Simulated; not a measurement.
# The energy per atom of CsCd13 (Fm-3c)

Wanted: CsCd13 (Fm-3c) at rest, in the settings of the defect cells.

Main program and level: unnamed code; plane-wave PAW DFT, PBEsol; relaxation of a reference phase for chemical potentials; PAW set soft_1.

## 1. Starting point

The structure is cubic, space group Fm-3c (No. 226). The conventional cell has a = 13.960 Å, b = 13.960 Å, c = 13.960 Å, α = 90.00°, β = 90.00°, γ = 90.00°. Nearest to Cs lie 24 Cd at 4.05 Å. Nearest to Cd lie 12 Cd at 3.02 Å. Nearest to Cd lie 11 Cd at 2.90 to 4.11 Å and 2 Cs at 4.05 Å. Farther neighbours are not listed.

## 2. Reference phase

Lattice and positions are set free, within the symmetry that the program keeps.

Contents of pbesol/input.yaml:

```yaml
crystal:
  lattice:
    - [0.0, 6.9801567, 6.9801567]
    - [6.9801567, 0.0, 6.9801567]
    - [6.9801567, 6.9801567, 0.0]
  atoms:
    - { symbol: Cs, position: [0.25, 0.25, 0.25] }
    - { symbol: Cs, position: [0.75, 0.75, 0.75] }
    - { symbol: Cd, position: [0.5, 0.5, 0.5] }
    - { symbol: Cd, position: [0.0, 0.0, 0.0] }
    - { symbol: Cd, position: [0.80053409, 0.44121493, 0.55878507] }
    - { symbol: Cd, position: [0.30053409, 0.69946591, 0.05878507] }
    - { symbol: Cd, position: [0.05878507, 0.94121493, 0.30053409] }
    - { symbol: Cd, position: [0.30053409, 0.94121493, 0.69946591] }
    - { symbol: Cd, position: [0.94121493, 0.30053409, 0.05878507] }
    - { symbol: Cd, position: [0.94121493, 0.69946591, 0.30053409] }
    - { symbol: Cd, position: [0.05878507, 0.30053409, 0.69946591] }
    - { symbol: Cd, position: [0.55878507, 0.44121493, 0.19946591] }
    - { symbol: Cd, position: [0.19946591, 0.44121493, 0.80053409] }
    - { symbol: Cd, position: [0.44121493, 0.19946591, 0.55878507] }
    - { symbol: Cd, position: [0.19946591, 0.80053409, 0.55878507] }
    - { symbol: Cd, position: [0.44121493, 0.55878507, 0.80053409] }
    - { symbol: Cd, position: [0.55878507, 0.80053409, 0.44121493] }
    - { symbol: Cd, position: [0.80053409, 0.19946591, 0.44121493] }
    - { symbol: Cd, position: [0.80053409, 0.55878507, 0.19946591] }
    - { symbol: Cd, position: [0.05878507, 0.69946591, 0.94121493] }
    - { symbol: Cd, position: [0.69946591, 0.30053409, 0.94121493] }
    - { symbol: Cd, position: [0.69946591, 0.94121493, 0.05878507] }
    - { symbol: Cd, position: [0.30053409, 0.05878507, 0.94121493] }
    - { symbol: Cd, position: [0.94121493, 0.05878507, 0.69946591] }
    - { symbol: Cd, position: [0.69946591, 0.05878507, 0.30053409] }
    - { symbol: Cd, position: [0.55878507, 0.19946591, 0.80053409] }
    - { symbol: Cd, position: [0.44121493, 0.80053409, 0.19946591] }
    - { symbol: Cd, position: [0.19946591, 0.55878507, 0.44121493] }
basis:
  ecutwfc: 420
  xc_grid: 2
hamiltonian:
  xc: pbesol
  pseudopotentials: { kind: paw, paw: { folder: soft_1 }, xc_functional: pbe }
kpoints:
  mp_grid: { grid: [5, 5, 5] }
scf:
  occupations: { method: fermi_dirac, width: 0.05 }
  max_iter: 150
output:
  forces: true
  stress: true
relax:
  f_tol: 0.01
  max_steps: 60
  cell: {}
checkpoint:
  write: "../pbesol.run"
  compress: false
  write_wavefunctions: false
  write_every: 100000
```

Launch:

```bash
$ dft run input.yaml --threads 4 --pin off --max-ram 7536MiB --backend cpu --events-out ev --progress --plain --runs-dir out
```

Numbers of over 12 decimals in the logs are rounded to 6 here.

Output:

```text
[... repeated set-up lines and file paths are left out, and long positions are rounded to six places ...]
Engine: dft, aarch64-unknown-linux-gnu
Pseudopotentials: kind: paw
Pseudopotential: Cs, paw, valence charge 9, recommended cutoff 420 eV (normal), soft_1/Cs.paw
Pseudopotential: Cd, paw, valence charge 20, recommended cutoff 420 eV (normal), soft_1/Cd.paw
Functional definition: PBEsol
  exchange = pbesol_x
  correlation = pbesol_c
Crystal: 28 atoms, lattice volume = 680.183 Å³
Basis set: ecut = 420 eV, 13371 PW (Γ), exchange–correlation on 144×144×144 points (8 copies of the dense FFT grid, shifted against one another)
Bands: 323, of which v1, the nominal top of the filled ones, is band 269 counted from 1 (268 counted from 0)
Symmetry: 48 space group operations
Space group: Fm-3c (ITA 226), of the structure as read, at distance tolerance 8.8e-5 Å
k-points: 10 of 125
Non-local potential: Cs, projectors of the file, l = 0: 3, l = 1: 2, l = 2: 2, l = 3: 2
Non-local potential: Cd, projectors of the file, l = 0: 3, l = 1: 2, l = 2: 2, l = 3: 1
PAW form: soft (Blöchl's): semilocal exchange-correlation on the pseudo side does not see the compensation charge
PAW frozen core: Cs, regenerated for the run's functional, and the local potential with it (the file was generated under x = pbe(κ = 0.804, μ = 0.219515), c = pbe(β = 0.066725))
PAW frozen core: Cd, regenerated for the run's functional, and the local potential with it (the file was generated under x = pbe(κ = 0.804, μ = 0.219515), c = pbe(β = 0.066725))
PAW one-centre angular grid: Cs, 194 points (default); XC on 64 Gauss nodes
PAW one-centre angular grid: Cd, 590 points (default); XC on 64 Gauss nodes
Initial density: superposition of atomic densities (chi_scale 0.1, normalization cell, long waves kept (reshape's long-wave potential 0.01 eV rms))
Initial wavefunctions: pseudopotential atomic-orbital guess
Functional: x = pbesol(κ = 0.804, μ = 0.123457), c = pbesol(β = 0.046)
SCF iter   1: F=—  HF=-223967.712170 eV  |F-HF|=—  |Δ(HF+E_count)|=         —  Δρ=4.02e-2  dr2=2.31e1  ethr=3.10e-3  ⟨swp⟩=5.2  Hψ=10443  notcnv=0  defer=101
preconditioner: auto → LDOS  [metal: Δε(μ)=0.072 eV  Ē_g=11.551 eV  σ=0.050 eV  W_gap=0.33  n_scr=180 (ndim 8)  ℏωp=25.9 eV  f_vac=0.051  D(μ)=7.27/eV (n_scr^D=26)  β→1.0]
SCF iter   2: F=—  HF=-223966.755912 eV  |F-HF|=—  |Δ(HF+E_count)|=   9.56e-1  Δρ=5.16e-2  dr2=1.55e1  ethr=3.10e-3  ⟨swp⟩=3.0  Hψ=6375  notcnv=0  defer=423
SCF iter   3: F=—  HF=-223961.231795 eV  |F-HF|=—  |Δ(HF+E_count)|=    5.52e0  Δρ=6.45e-3  dr2=2.60e-1  ethr=2.89e-3  ⟨swp⟩=2.2  Hψ=5482  notcnv=0  defer=411
SCF iter   4: F=—  HF=-223961.136580 eV  |F-HF|=—  |Δ(HF+E_count)|=   9.52e-2  Δρ=1.24e-3  dr2=1.41e-2  ethr=4.82e-5  ⟨swp⟩=2.0  Hψ=5354  notcnv=0  defer=418
SCF iter   5: F=—  HF=-223961.135986 eV  |F-HF|=—  |Δ(HF+E_count)|=   5.94e-4  Δρ=4.74e-4  dr2=2.30e-3  ethr=2.61e-6  ⟨swp⟩=2.0  Hψ=4458  notcnv=0  defer=418
SCF iter   6: F=—  HF=-223961.135665 eV  |F-HF|=—  |Δ(HF+E_count)|=   3.21e-4  Δρ=1.04e-4  dr2=8.93e-5  ethr=4.27e-7  ⟨swp⟩=2.0  Hψ=4433  notcnv=0  defer=418
SCF iter   7: F=—  HF=-223961.136429 eV  |F-HF|=—  |Δ(HF+E_count)|=   7.64e-4  Δρ=2.03e-5  dr2=2.99e-6  ethr=1.66e-8  ⟨swp⟩=2.0  Hψ=4471  notcnv=0  defer=418
SCF iter   8: F=—  HF=-223961.136430 eV  |F-HF|=—  |Δ(HF+E_count)|=   7.89e-7  Δρ=1.08e-5  dr2=6.75e-7  ethr=5.57e-10  ⟨swp⟩=2.0  Hψ=5512  notcnv=0  defer=418
SCF iter   9: F=-223961.136430 eV  HF=-223961.136430 eV  |F-HF|=4.22e-9  |Δ(HF+E_count)|=   1.91e-7  Δρ=1.28e-6  dr2=9.33e-9  ethr=1.86e-11  ⟨swp⟩=2.1  Hψ=10382  notcnv=0
SCF 1 converged in 9 iterations: F = -223961.136430 eV  dr2 = 9.33e-9
  greatest PAW one-centre occupation: 1.000 electrons in one spin orbital (limit 2), on the Cd atom at site 3 (counted from 0), in its partial waves of l = 0
relax step   1: F+E_penalty+E_count = -223961.13642962 eV  Δ(F+E_penalty+E_count) = +0.000e0 eV  max|allowed force component| = 2.360e-2 eV/Å  Δτ_max = 0.0000 Å  P = -1.835 GPa  Ω = 680.183 Å³  (9 SCF iters, dr2 threshold 1.00e-7 eV, accepted)
[... the SCF cycles and remarks between the steps are left out from here to the last step ...]
relax step   2: F+E_penalty+E_count = -223961.29032513 eV  Δ(F+E_penalty+E_count) = -1.539e-1 eV  max|allowed force component| = 2.260e-2 eV/Å  Δτ_max = 0.0066 Å  P = +0.570 GPa  Ω = 646.503 Å³  energy of the carried Pulay correction = +4.158e-3 eV  (8 SCF iters, dr2 threshold 2.80e-6 eV, accepted)
relax step   3: F+E_penalty+E_count = -223961.30222839 eV  Δ(F+E_penalty+E_count) = -1.190e-2 eV  max|allowed force component| = 2.975e-3 eV/Å  Δτ_max = 0.0030 Å  P = -0.054 GPa  Ω = 654.041 Å³  energy of the carried Pulay correction = +3.197e-3 eV  (7 SCF iters, dr2 threshold 8.12e-7 eV, accepted)
relax step   4: F+E_penalty+E_count = -223961.30246535 eV  Δ(F+E_penalty+E_count) = -2.370e-4 eV  max|allowed force component| = 1.252e-3 eV/Å  Δτ_max = 0.0011 Å  P = +0.001 GPa  Ω = 653.344 Å³  energy of the carried Pulay correction = +3.285e-3 eV  (7 SCF iters, dr2 threshold 7.31e-9 eV, accepted)
Initial wavefunctions: pseudopotential atomic-orbital guess (no wavefunctions were taken with the density)
iter 1 solved again at ethr=6.18e-9 eV; its pass at ethr=3.10e-3 eV (dr2=3.32e-5 eV) is discarded
SCF iter   1: F=—  HF=-223961.299017 eV  |F-HF|=—  |Δ(HF+E_count)|=         —  Δρ=5.48e-5  dr2=3.54e-6  ethr=6.18e-9  ⟨swp⟩=3.9  Hψ=19542  notcnv=0
SCF iter   2: F=—  HF=-223961.299016 eV  |F-HF|=—  |Δ(HF+E_count)|=   1.03e-6  Δρ=2.63e-5  dr2=1.03e-6  ethr=6.57e-10  ⟨swp⟩=2.1  Hψ=5401  notcnv=0
SCF iter   3: F=—  HF=-223961.299016 eV  |F-HF|=—  |Δ(HF+E_count)|=   5.52e-7  Δρ=8.54e-6  dr2=1.61e-7  ethr=1.91e-10  ⟨swp⟩=2.2  Hψ=4863  notcnv=0
SCF iter   4: F=—  HF=-223961.299016 eV  |F-HF|=—  |Δ(HF+E_count)|=   3.02e-8  Δρ=5.88e-7  dr2=5.97e-9  ethr=2.99e-11  ⟨swp⟩=2.1  Hψ=4858  notcnv=0
SCF iter   5: F=—  HF=-223961.299016 eV  |F-HF|=—  |Δ(HF+E_count)|=  1.46e-10  Δρ=2.15e-7  dr2=2.17e-9  ethr=1.11e-12  ⟨swp⟩=2.0  Hψ=3277  notcnv=0
SCF iter   6: F=—  HF=-223961.299016 eV  |F-HF|=—  |Δ(HF+E_count)|=  5.82e-10  Δρ=1.11e-7  dr2=4.62e-10  ethr=1.00e-12  ⟨swp⟩=1.8  Hψ=3248  notcnv=0
SCF iter   7: F=-223961.299016 eV  HF=-223961.299016 eV  |F-HF|=1.46e-10  |Δ(HF+E_count)|=  2.62e-10  Δρ=5.01e-8  dr2=1.43e-11  ethr=1.00e-12  ⟨swp⟩=4.0  Hψ=8758  notcnv=0
SCF 5 converged in 7 iterations: F = -223961.299016 eV  dr2 = 1.43e-11
relax step   5: F+E_penalty+E_count = -223961.29901647 eV  Δ(F+E_penalty+E_count) = +3.449e-3 eV  max|allowed force component| = 1.221e-3 eV/Å  Δτ_max = 0.0000 Å  P = +0.001 GPa  Ω = 653.344 Å³  stress off target by 1.34e-3 GPa  SCF on the basis re-selected at this cell (its energy is not comparable with the rows above)  (7 SCF iters)
basis re-selected at this cell: Δ(F+E_penalty+E_count) = +3.449e-3 eV, ΔP = +0.000 GPa vs the last step (what re-selecting the basis moved, of the pressure what is left beyond the Pulay correction that the steps carried, after the strain that the cell walked [...]
SCF converged after 7 iterations
Free energy (F): -223961.299016 eV
Harris-Foulkes:  -223961.299016 eV  (|F-HF|=1.46e-10)
Internal energy: -223961.250037 eV  (E = F + TS)
E sigma→0 (E₀):  -223961.274527 eV
Entropy (-TS):   -0.048980 eV (-1.749 meV/atom)
Fermi energy:    13.284443 eV
--- Per-component energies (eV) ---
  E_band       = -10871.340073
  E_kinetic    = 11752.925730
  E_local      = -92363.787757  (includes V_loc(G=0)·N_el)
  E_nonlocal   = 3196.079350
  E_hartree    = 43172.615969
  E_xc         = -4422.532827
  E_vxc        = -5394.287628  (∫ρ·V_xc dr)
  E_paw        = -114674.691777  (= ΣΔE_a)
  E_vpaw       = -14407.509404  (= ΣTr[D̂ρ^β])
  E_aug_tail   = 0.008144  (compensation charges beyond the density's cutoff)
  E_ewald      = -70631.046178
  E_core_change = 9.179310  (= ΣΔE_core)
  E_smearing   = -0.048980  (= −TS)
  E_closure    = -0.000000  (closes the sum)
  Σ components = -223961.299016   (vs F -223961.299016, Δ=0.00e0)
--- Forces (eV/Å), atoms counted from 1 ---
  atom   1  Cs    -0.00000000     0.00000000    -0.00000000
  atom   2  Cs     0.00000000    -0.00000000     0.00000000
  atom   3  Cd     0.00000000     0.00000000     0.00000000
  atom   4  Cd     0.00000000     0.00000000     0.00000000
  atom   5  Cd     0.00000000     0.00028097     0.00122123
  atom   6  Cd    -0.00122123     0.00028097     0.00000000
  atom   7  Cd     0.00122123     0.00028097     0.00000000
  atom   8  Cd    -0.00028097    -0.00000000     0.00122123
  atom   9  Cd     0.00028097    -0.00000000     0.00122123
  atom  10  Cd     0.00000000     0.00122123    -0.00028097
  atom  11  Cd    -0.00000000    -0.00122123     0.00028097
  atom  12  Cd    -0.00028097    -0.00122123    -0.00000000
  atom  13  Cd     0.00122123     0.00000000    -0.00028097
  atom  14  Cd    -0.00122123    -0.00000000    -0.00028097
  atom  15  Cd     0.00028097    -0.00122123    -0.00000000
  atom  16  Cd     0.00028097     0.00122123     0.00000000
  atom  17  Cd     0.00122123     0.00000000     0.00028097
  atom  18  Cd    -0.00028097     0.00122123     0.00000000
  atom  19  Cd    -0.00122123    -0.00000000     0.00028097
  atom  20  Cd    -0.00028097    -0.00000000    -0.00122123
  atom  21  Cd     0.00122123    -0.00028097    -0.00000000
  atom  22  Cd    -0.00000000    -0.00122123    -0.00028097
  atom  23  Cd     0.00000000     0.00122123     0.00028097
  atom  24  Cd    -0.00122123    -0.00028097    -0.00000000
  atom  25  Cd     0.00028097     0.00000000    -0.00122123
  atom  26  Cd     0.00000000     0.00028097    -0.00122123
  atom  27  Cd    -0.00000000    -0.00028097     0.00122123
  atom  28  Cd    -0.00000000    -0.00028097    -0.00122123
  max |Σ_I F_I| component: 2.52e-17 eV/Å
--- Stress (GPa, compression-positive) ---
        0.001340       0.000000       0.000000
        0.000000       0.001340       0.000000
        0.000000       0.000000       0.001340
  P = ⅓ Tr σ = 0.0013 GPa (0.013 kbar)
--- Relaxed structure (4 steps of the walk, 4 accepted, 1 SCFs on fresh bases) ---
  F+E_penalty+E_count = -223961.29901647 eV   max|allowed force component| = 1.221e-3 eV/Å   (the final SCF, on the basis selected at the relaxed cell)
  cell:  # Å, volume = 653.3436 Å³
    - [0, 6.887113, 6.887113]
    - [6.887113, 0, 6.887113]
    - [6.887113, 6.887113, 0]
  atoms:
    - { symbol: Cs, position: [0.25, 0.25, 0.25] }
    - { symbol: Cs, position: [0.75, 0.75, 0.75] }
    - { symbol: Cd, position: [0.5, 0.5, 0.5] }
    - { symbol: Cd, position: [0, 0, 0] }
    - { symbol: Cd, position: [0.800574, 0.440440, 0.559560] }
    - { symbol: Cd, position: [0.300574, 0.699426, 0.059560] }
    - { symbol: Cd, position: [0.059560, 0.940440, 0.300574] }
    - { symbol: Cd, position: [0.300574, 0.940440, 0.699426] }
    - { symbol: Cd, position: [0.940440, 0.300574, 0.059560] }
    - { symbol: Cd, position: [0.940440, 0.699426, 0.300574] }
    - { symbol: Cd, position: [0.059560, 0.300574, 0.699426] }
    - { symbol: Cd, position: [0.559560, 0.440440, 0.199426] }
    - { symbol: Cd, position: [0.199426, 0.440440, 0.800574] }
    - { symbol: Cd, position: [0.440440, 0.199426, 0.559560] }
    - { symbol: Cd, position: [0.199426, 0.800574, 0.559560] }
    - { symbol: Cd, position: [0.440440, 0.559560, 0.800574] }
    - { symbol: Cd, position: [0.559560, 0.800574, 0.440440] }
    - { symbol: Cd, position: [0.800574, 0.199426, 0.440440] }
    - { symbol: Cd, position: [0.800574, 0.559560, 0.199426] }
    - { symbol: Cd, position: [0.059560, 0.699426, 0.940440] }
    - { symbol: Cd, position: [0.699426, 0.300574, 0.940440] }
    - { symbol: Cd, position: [0.699426, 0.940440, 0.059560] }
    - { symbol: Cd, position: [0.300574, 0.059560, 0.940440] }
    - { symbol: Cd, position: [0.940440, 0.059560, 0.699426] }
    - { symbol: Cd, position: [0.699426, 0.059560, 0.300574] }
    - { symbol: Cd, position: [0.559560, 0.199426, 0.800574] }
    - { symbol: Cd, position: [0.440440, 0.800574, 0.199426] }
    - { symbol: Cd, position: [0.199426, 0.559560, 0.440440] }
```

Run time: 3.6 min. Hardware: 4 threads of Arm Neoverse V1, shared host; peak memory 4.4 GiB; 14 min of CPU time.

Step by step:

| step | energy less that of the first step (eV) | largest force component (eV/Å) | pressure (GPa) | volume (Å³) |
| --- | --- | --- | --- | --- |
| 1 | 0.0000 | 0.0236 | -1.84 | 680.18 |
| 2 | -0.1539 | 0.0226 | 0.57 | 646.50 |
| 3 | -0.1658 | 0.0030 | -0.05 | 654.04 |
| 4 | -0.1660 | 0.0013 | 0.00 | 653.34 |
| 5* | -0.1626 | 0.0012 | 0.00 | 653.34 |

Relaxation steps marked * repeat the geometry before them on a plane-wave basis chosen anew for their cell, so energy and pressure can jump there.

Forces are held to the 48 operations that the run works with; a distortion that breaks them can't arise in this run.

| conventional cell, symmetrised | before | after | change |
| --- | --- | --- | --- |
| a (Å) | 13.960 | 13.774 | -1.3 % |
| b (Å) | 13.960 | 13.774 | -1.3 % |
| c (Å) | 13.960 | 13.774 | -1.3 % |
| volume (Å³/atom) | 24.29 | 23.33 | -3.9 % |

Final coordinates:

```xyz
28
Lattice="0.0000 6.8871 6.8871 6.8871 0.0000 6.8871 6.8871 6.8871 0.0000" Properties=species:S:1:pos:R:3 pbc="T T T"
Cs    3.4436    3.4436    3.4436
Cs   10.3307   10.3307   10.3307
Cd    6.8871    6.8871    6.8871
Cd    0.0000    0.0000    0.0000
Cd    6.8871    9.3674    8.5470
Cd    5.2272    2.4803    6.8871
Cd    8.5470    2.4803    6.8871
Cd   11.2939    6.8871    8.5470
Cd    2.4803    6.8871    8.5470
Cd    6.8871    8.5470   11.2939
Cd    6.8871    5.2272    2.4803
Cd    4.4068    5.2272    6.8871
Cd    8.5470    6.8871    4.4068
Cd    5.2272    6.8871    4.4068
Cd    9.3674    5.2272    6.8871
Cd    9.3674    8.5470    6.8871
Cd    8.5470    6.8871    9.3674
Cd    4.4068    8.5470    6.8871
Cd    5.2272    6.8871    9.3674
Cd   11.2939    6.8871    5.2272
Cd    8.5470   11.2939    6.8871
Cd    6.8871    5.2272   11.2939
Cd    6.8871    8.5470    2.4803
Cd    5.2272   11.2939    6.8871
Cd    2.4803    6.8871    5.2272
Cd    6.8871    9.3674    5.2272
Cd    6.8871    4.4068    8.5470
Cd    6.8871    4.4068    5.2272
```

This step gave:

```
energy per atom on the program's zero : -7998.6169 eV
```

The relaxation ends with a largest force component of 0.0012 eV/Å and a pressure of 0.00 GPa.

## 3. Summary of results

| Property | Result |
| --- | --- |
| formation energy from Cs (bcc) and Cd (hcp) | -0.070 eV/atom |
| volume per atom, start and end | 24.29 and 23.33 Å³ |
| cell vectors at the end, lengths | 9.740, 9.740, 9.740 Å |

**Reading.** The cell shrank by 3.9 % in volume. From the first step to the last the energy fell by 0.163 eV, across changes of basis, and the largest move was 0.008 Å (Cd15 and 23 other atoms alike). The energy per atom is on the program's own zero and has a meaning only in differences between runs alike.

[Logs are printed without paths, hosts, clocks, repeated set-up lines and the standing remarks that a program may print on its own settings, such as how far it seeks lower states.]

[Elemental Th, Pa, Ac and Ra were run at their measured lattice, without relaxation.]

[Hosts, paths, dates, database ids (printed as entryN), source tags and the programs' standing remarks are cut or masked in the printed files.]
